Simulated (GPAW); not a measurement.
Records of electronic-structure calculations.

### How the form of the self-energy moves the gap of Te2Mo (P6_3/mmc)

The structure is hexagonal, space group P6_3/mmc (No. 194). The conventional cell has a = 3.518 Å, b = 3.518 Å, c = 13.974 Å, α = 90.00°, β = 90.00°, γ = 120.00°. Nearest to Te lie 3 Mo at 2.72 Å. Mo has 6 Te at 2.72 Å nearest. Farther neighbours and most contacts between anions are not listed.

```xyz
6
Lattice="3.5182 0.0000 0.0000 -1.7591 3.0469 0.0000 0.0000 0.0000 13.9736" Properties=species:S:1:pos:R:3 pbc="T T T"
Te    0.0000    2.0312    8.6776
Te    1.7591    1.0156    1.6908
Te    0.0000    2.0312   12.2828
Te    1.7591    1.0156    5.2960
Mo    0.0000    2.0312    3.4934
Mo    1.7591    1.0156   10.4802
```

| Item | Value |
| --- | --- |
| method | DFT, PBE, plane waves, PAW (and 3 further levels or steps) |
| program | GPAW 26.7.0 |
| settings of one run | cutoff 450 eV, GPAW PAW setups 1.2.1 data release, 6×6×1 k-mesh, nbands 972 |
| notes | The cell and positions come from the Crystallography Open Database and are kept as given unless a step says otherwise. Limits: no spin-orbit coupling. Against experiment, by G0W0, Godby-Needs plasmon pole: the gap of 0.97 eV lies +0.01 eV from the measured 0.96 ± 0.02 eV (indirect, 77 K, 2014); the gap of 0.97 eV lies +0.14 eV from the measured 0.83 ± 0.05 eV (indirect, 270 K, 2014); the direct gap of 1.42 eV lies +0.36 eV from the measured 1.06 eV (direct, 295 K, 2017); the gap of 0.97 eV lies −0.06 eV from the measured 1.03 eV (exciton, 300 K, 2016); the gap of 0.97 eV lies +0.03 eV from the measured 0.94 eV (exciton, 300 K, 2016). An exciton line or allowed optical edge lies below the quasiparticle gap by the binding energy; a forbidden edge can push the onset above it. These are gaps on the mesh, at modest bands and cutoff. The calculation has static nuclei and no excitons; a measured gap holds zero-point and thermal motion, which mostly lowers it. With atoms this heavy the missing spin-orbit coupling can matter too. Bands and cutoff are finite, so the gap is not at the basis limit. The miss can reach some tenths of an eV and take either sign; the mesh is an error of its own. The 6×6×1 mesh is coarse for this cell, which bears on the long-range parts of exchange and screening. |
| G0W0, Godby-Needs plasmon pole | 0.966 eV |
| one-shot HSE06 | 1.165 eV |
| one-shot Hartree-Fock | 4.704 eV |
| G0W0, full frequency, Hilbert transform | 0.954 eV |
| known limits | not at the basis limit; no spin-orbit coupling; coarse k mesh |

One-shot HSE06: +0.199 eV against G0W0, Godby-Needs plasmon pole. One-shot Hartree-Fock: +3.738 eV against G0W0, Godby-Needs plasmon pole.

Measured cost of this study's runs, whether or not they are used above (GPAW, Te2Mo, 6 atoms, cutoff 450 eV), on shared hosts:

| run | level | k-mesh | bands | screening cutoff | frequencies | hardware | wall time |
| --- | --- | --- | --- | --- | --- | --- | --- |
| SCF | PBE | 6×6×2 | – | – | – | 8 MPI ranks of Arm Neoverse V1 | 10 s |
| states at fixed density | PBE | 6×6×1 | 972 | – | – | 7 MPI ranks of Arm Neoverse V1 | 42 s |
| G0W0 | PBE | 6×6×1 | 447 | 120 eV | plasmon pole | 8 MPI ranks of Arm Neoverse V1 | 5.1 min |
| hybrid levels | HSE06 on PBE | 6×6×1 | – | – | – | 8 MPI ranks of Arm Neoverse V1 | 4.7 s |
| hybrid levels | Hartree-Fock on PBE | 6×6×1 | – | – | – | 8 MPI ranks of Arm Neoverse V1 | 4.3 s |
| G0W0 | PBE | 6×6×1 | 447 | 120 eV | full frequency | 8 MPI ranks of Arm Neoverse V1 | 9 min |

Each time is that of one step. Some steps read the files of earlier runs, which need not all be listed here.

[Paths, hosts, dates, memory and timing lines, banners, echoed tables and standing remarks are left out of the program output.]

[Logs are printed without paths, hosts, clocks, repeated set-up lines and the standing remarks that a program may print on its own settings, such as how far it seeks lower states.]

[Runs of the session that timed out or met a known fault of the program may be left out.]

[Hosts, paths, dates, database ids (printed as entryN), source tags and the programs' standing remarks are cut or masked in the printed files.]
